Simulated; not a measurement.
# The substitutional impurity W_Si in SiO2 (P3_121) at charge −1, part 2 of 2

One charge state (−1) of a substitutional impurity in SiO2 (P3_121), run in a cell of 72 host atoms with 1 Si taken out and 1 W put in.

Plane-wave PAW DFT, r2SCAN; relaxation and single points of a defect supercell at fixed charge in a uniform background.

So far: The structure; Relaxing the atoms, r2SCAN.

### 2. Relaxing the atoms, r2SCAN (continued)

Level of this step: plane-wave PAW DFT, r2SCAN; relaxation of all atoms of a defect supercell at fixed charge in a uniform background; PAW set soft_1.

The steps of the relaxation:

```tsv
step	energy less that of the first step (eV)	largest force component (eV/Å)
1	0.0000	20.7142
2	-9.1011	5.2102
3	-11.4994	2.8669
4	-12.8503	1.2956
5	-13.1492	0.9163
6	-13.3009	0.8817
7	-13.4138	0.8654
8	-13.4823	0.2541
9	-13.5207	0.3189
10	-13.5255	0.1651
11	-13.5298	0.0753
12	-13.5298	0.0682
13	-13.5302	0.0557
14	-13.5306	0.0139
15	-13.5306	0.0140
```

The atoms that moved most (Å, from the sites as typed, ahead of the random displacement, the mean shift of all atoms taken out):

```tsv
atom	dx	dy	dz	length
O9	0.630	0.443	-0.164	0.788
O14	-0.452	0.124	-0.159	0.495
W10	0.421	0.203	-0.068	0.473
O42	0.281	-0.175	-0.279	0.433
O16	-0.265	0.070	0.252	0.372
Si38	0.302	0.013	-0.126	0.327
O34	-0.192	0.176	0.195	0.326
O40	0.276	-0.115	-0.122	0.323
```

The largest force component ends at 0.0140 eV/Å, within the tolerance of 0.02 eV/Å. The energy fell by 13.53 eV, counted from the randomly displaced start.

Neighbours of W10 at the end:

```tsv
atom	distance (Å)
O9	1.886
O14	1.989
O4	1.992
O16	2.039
Si38	3.026
Si12	3.088
O51	3.315
Si2	3.316
O32	3.333
Si30	3.345
O8	3.352
```

### 3. Levels and charges at this geometry

Defect states can disperse in a cell of this size, so the energy is taken again at a 2×2×2 shifted mesh, on the relaxed structure. This run also reports how far each state near the gap is spread, and the spin density at the nuclei.

The sampling is now a 2×2×2 shifted mesh.

Input file qm1_M3.point/input.yaml:

```yaml
crystal:
  checkpoint: "../qm1_M3.relax.run"
  host: checkpoint
total_charge: -1
basis:
  ecutwfc: 500
  xc_grid: 2
hamiltonian:
  xc: r2scan
  pseudopotentials: { kind: paw, paw: { folder: soft_1 } }
kpoints:
  mp_grid: { grid: [2, 2, 2], shift: [0.5, 0.5, 0.5] }
magnetization:
  spin_polarized: true
  initial_magnetization: 3
  spin_locking: { lock_magnetization: hard }
scf:
  occupations: { method: fermi_dirac, width: 0.01 }
  max_iter: 80
output:
  forces: true
  eigenvalues: true
  charged_corrections:
    epsilon: [2.49, 2.49, 2.52]
    static_epsilon: [4.64, 4.64, 4.86]
    defect_position: [0.265514, 0.265514, 0.5]
  eigenstates: { localisation: true }
  populations: true
  efg: {}
checkpoint:
  read: "../qm1_M3.relax.run"
  write: "../qm1_M3.point.run"
  compress: false
  write_wavefunctions: false
  write_every: 100000
```

Run with:

```
> dft run input.yaml --threads 4 --pin off --max-ram 15073MiB --backend cpu --events-out ev --progress --plain --runs-dir out
```

Numbers of over 12 decimals in the logs are rounded to 6 here.

What it wrote:

```text
[...]
crystal.checkpoint: the structure is that of <dir>, a `relax` run, at its step 15: its result, under r2scan at a charge of -1 e; 72 atoms read, 1 with a starting moment; crystal.structure_sha256 for this input is
W: output.efg is read without spin–orbit coupling, which moves field gradients at and beside such atoms by some per cent and up to a factor of two; PAW files take it under magnetization.noncollinear and magnetization.spin_orbit
[...]
Crystal: 72 atoms, lattice volume = 908.797 Å³
Basis set: ecut = 500 eV, 23025 PW (Γ), exchange–correlation on 144×144×160 points (8 copies of the dense FFT grid, shifted against one another)
Bands: 271, of which v1, the nominal top of the filled ones, is band 198 counted from 1 (197 counted from 0)
Symmetry: 1 space group operations
[...]
k-points: 4 of 8 (time reversal used)
[...]
Stability of the state it starts from, as read at its close in the collinear treatment: not read, because the mixer in use, unlike msr1, does not test its closes by its own steps (another_mixer); its run was given moments
Starting moments: Σ|m| = 3 μB on 1 of 72 sites; this step starts from the density that it was given
[...]
SCF iter   7: F=-52467.780625 eV  HF=-52467.780625 eV  |F-HF|=4.57e-9  |Δ(HF+E_count)|=   2.00e-8  Δρ=9.78e-7 (↑9.67e-7 ↓9.78e-7)  dr2=2.70e-8  dr2_τ=4.21e-10  dr2_m=3.88e-10  M=3.000 μB ∫|m|=3.088 μB  ethr=2.53e-11  ⟨swp⟩=7.8  Hψ=7528  notcnv=0
SCF 1 converged in 7 iterations: F = -52467.780625 eV  dr2 = 2.70e-8
[...]
this state was not tested for a lower state beside it, because the mixer in use, unlike msr1, does not test its closes by its own steps (another_mixer; see scf.mixing.algorithm and scf.lower_state_search)
SCF converged after 7 iterations
Magnetization: 3.0000 μB (199.0000 up, 196.0000 down)
Absolute magnetization: 3.0912 μB (∫|ρ↑−ρ↓|, with the PAW one-centre terms)
[...]
Per-site moments (μB) at R_I (Å): [(3.6313680187356095e-5, 0.665514), (0.00479608, 0.650760), (0.000267708, 0.664065), [... 69 left out ...]
Free energy (F): -52467.780625 eV
[...]
Internal energy: -52467.780625 eV  (E = F + TS)
E sigma→0 (E₀):  -52467.780625 eV
Fermi energy:    8.034600 (↑ 8.064530, ↓ 6.013329) eV
[...]
--- Forces (eV/Å), atoms counted from 1 ---
  atom   1  Si    -0.00315256    -0.00152365     0.00103843
  atom   2  Si    -0.00922529    -0.00142167    -0.00230962
  [... 1 atom left out ...]
  atom   4  O      0.01910755     0.00584826     0.00937472
  [... 4 atoms left out ...]
  atom   9  O     -0.02484758     0.00643333     0.01566434
  atom  10  W     -0.02413113     0.00597188    -0.00145878
  [... 1 atom left out ...]
  atom  12  Si    -0.00025067    -0.01155023     0.00210934
  [... 1 atom left out ...]
  atom  14  O      0.01652593    -0.00963468    -0.01004114
  [... 1 atom left out ...]
  atom  16  O      0.00484909     0.00466080    -0.00984415
  [... 13 atoms left out ...]
  atom  30  Si    -0.00383775     0.00266529     0.00698738
  [... 1 atom left out ...]
  atom  32  O     -0.00313330     0.00559129     0.00058002
  [... 5 atoms left out ...]
  atom  38  Si     0.01577155    -0.01977404    -0.01793785
  [... 34 atoms left out ...]
  max |Σ_I F_I| component: 2.17e-3 eV/Å
--- PAW observables at the nuclei: V_zz in 10²¹ V/m², potentials from the cell's mean, atoms counted from 1 ---
  [... 2 lines on atoms farther from the defect left out ...]
  atom   2  Si V_zz =    -3.023741   η = 0.3653   by run symmetry: allowed
            electrostatic potential = -1355.132513 V   contact ρ = 12845.775551 e/Å³   contact ρ_s (e/Å³): all electrons +0.416672, valence +0.414598
  [... 2 lines on atoms farther from the defect left out ...]
  atom   4  O  V_zz =    +7.474550   η = 0.3315   by run symmetry: allowed
[...]
atom   9  O  V_zz =    +3.942530   η = 0.7742   by run symmetry: allowed
[...]
atom  10  W  V_zz =   -52.959770   η = 0.0633   by run symmetry: allowed
[...]
atom  12  Si V_zz =    -3.485532   η = 0.1460   by run symmetry: allowed
[...]
atom  14  O  V_zz =    +6.979431   η = 0.3895   by run symmetry: allowed
[...]
atom  16  O  V_zz =    +5.701267   η = 0.8891   by run symmetry: allowed
[...]
atom  30  Si V_zz =    -2.686822   η = 0.7423   by run symmetry: allowed
[...]
atom  32  O  V_zz =    +9.222009   η = 0.1881   by run symmetry: allowed
[...]
atom  38  Si V_zz =    +1.610522   η = 0.9736   by run symmetry: allowed
[...]
F Makov-Payne    = n/a  (the rows are of the electrons' constant alone; dft place-levels tells what screens the charge)
[...]
--- Band table (eV; the first three rows and the last of 8) ---
[...]
[... further k-points left out ...]
--- Löwdin populations: 72 sites ---
  site symbol       q [e]    m [muB]
     0     Si      2.2045     0.0005
     1     Si      2.2460     0.0156
  [... 1 atom left out ...]
     3      O      6.7739     0.0752
  [... 4 atoms left out ...]
     8      O      6.7493     0.0197
     9      W     12.7070     2.5271
  [... 1 atom left out ...]
    11     Si      2.2700     0.0020
  [... 1 atom left out ...]
    13      O      6.7877     0.0860
  [... 1 atom left out ...]
    15      O      6.7820     0.0991
  [... 13 atoms left out ...]
    29     Si      2.2476     0.0111
  [... 1 atom left out ...]
    31      O      6.7990     0.0068
  [... 5 atoms left out ...]
    37     Si      2.2719     0.0326
  [... 34 atoms left out ...]
  spilling = 0.013241 (of n_electrons = 395.000000)
```

It took 4.6 min on 4 threads of Arm Neoverse V1, shared host; peak memory 6.3 GiB; 17 min of CPU time.

Reading the cycles: dr2 is the Hartree energy of the density residual (eV), the measure of convergence; HF is the Harris–Foulkes estimate of the energy, which meets the free energy F at convergence.

Under r2SCAN at a 2×2×2 shifted mesh the largest force component on this structure is 0.02 eV/Å.

States next to the filling edge at the first k-point, on the run's own zero (eigenstates.tsv). The participation number counts the atoms that a state is spread over, of 72; bands count from 0.

```tsv
spin	band	energy (eV)	occupation	participation	largest share on	share
down	190	2.228	1.00	22.1	O4	0.13
down	191	2.293	1.00	14.1	O16	0.16
down	192	2.321	1.00	12.6	O16	0.20
down	193	2.612	1.00	5.5	O14	0.38
down	194	2.812	1.00	3.3	O14	0.48
down	195	3.109	1.00	3.3	O16	0.45
down	196	9.081	0.00	5.0	W10	0.42
down	197	9.297	0.00	2.3	W10	0.64
down	198	9.447	0.00	2.1	W10	0.69
down	199	9.777	0.00	38.8	W10	0.11
down	200	9.996	0.00	3.5	W10	0.52
up	193	2.495	1.00	6.8	O14	0.33
up	194	2.619	1.00	4.2	O14	0.40
up	195	2.914	1.00	3.7	O16	0.41
up	196	6.443	1.00	2.1	W10	0.68
up	197	6.683	1.00	2.1	W10	0.67
up	198	7.157	1.00	3.3	W10	0.52
up	199	8.989	0.00	2.8	W10	0.58
up	200	9.142	0.00	2.9	W10	0.56
up	201	9.703	0.00	62.4	O61	0.03
up	202	10.357	0.00	52.1	O23	0.04
up	203	10.423	0.00	50.2	O5	0.04
```

Under r2SCAN at the first k-point of a 2×2×2 shifted mesh, the highest filled state is spin up, spread over 3 of 72 atoms, and the lowest empty one, 1.83 eV above it, is spin up, spread over 3 of 72 atoms.

Löwdin populations of the atoms near the centre, and their excess over far atoms of the same element, which can also hold differences between inequivalent host sites (the log counts sites from 0):

```tsv
atom	distance from the centre (Å)	electrons	excess
W10	0.47	12.707	-
O4	1.69	6.774	-0.021
O16	1.77	6.782	-0.013
O14	1.86	6.788	-0.008
O9	2.34	6.749	-0.046
Si12	2.97	2.270	0.063
Si2	2.98	2.246	0.039
Si30	3.19	2.248	0.041
```

The largest moments in the atoms' spheres: W10 0.97, O16 0.08, O14 0.07, O4 0.06, O8 0.01, O32 0.01 μB.

Isotropic hyperfine couplings from the contact spin densities (Fermi contact term with core polarisation, no dipolar part), the largest:

```tsv
atom	isotope	distance from the centre (Å)	contact spin density (e/Å³)	A (MHz)
W10	183W	0.47	34.6	322.3
O14	17O	1.86	0.858	-25.7
O4	17O	1.69	0.849	-25.4
Si2	29Si	2.98	0.417	-18.3
Si30	29Si	3.19	0.384	-16.8
O16	17O	1.77	0.284	-8.5
O8	17O	3.52	0.256	-7.7
O32	17O	3.34	0.253	-7.6
O51	17O	3.59	0.243	-7.3
Si38	29Si	3.38	0.117	-5.1
```

### 4. Results

| Property | Result |
| --- | --- |
| charge | −1 |
| total moment | 3.00 μB, locked in the input |
| energy over the lowest state of this charge, uncorrected | 0.36 eV |
| energy gained in the first finished relaxation of this state as set up | 13.53 eV, from the randomly displaced start |
| largest displacement from the ideal sites | 0.79 Å |
| neighbours of W10 | O 1.89, O 1.99, O 1.99, O 2.04, Si 3.03, Si 3.09 Å |
| move of W10 off its site | 0.47 Å |
| highest filled state at the first k-point | spin up, spread over 3 of 72 atoms |
| lowest empty state at the first k-point | 1.83 eV above it, spin up, spread over 3 of 72 atoms |
| largest contact hyperfine coupling | 322 MHz (183W, W10) |

**Reading.** At charge −1 the cell relaxes by 13.53 eV from its start (a figure that depends in part on that start) in its first finished relaxation; after the last one (r2SCAN) atoms stand up to 0.79 Å from the ideal sites; at the first k-point the highest filled state is spread over 3 of 72 atoms and the lowest empty one lies 1.83 eV above it. Another run of this charge, with another spin or start, lies 0.36 eV lower under r2SCAN at a 2×2×2 shifted mesh, so this is not the ground state. The energy fell by 13.531 eV from the randomly displaced start; against the sites as typed, O9 ends farthest off, by 0.79 Å, once the mean shift is taken out. What this leaves open: r2SCAN makes the gap too small and tends to spread out bound carriers; spin–orbit coupling, which can matter with heavy atoms, is left out.

[Logs are printed without paths, hosts, clocks, repeated set-up lines and the standing remarks that a program may print on its own settings, such as how far it seeks lower states.]

[Hosts, paths, dates, database ids (printed as entryN), source tags and the programs' standing remarks are cut or masked in the printed files.]

[A defect's name tells the site on which it was built; relaxed atoms can leave that site.]

[For some hosts the program warned that the k-mesh of the response run may be too coarse for force constants and the static dielectric constant; such warnings are not shown here.]
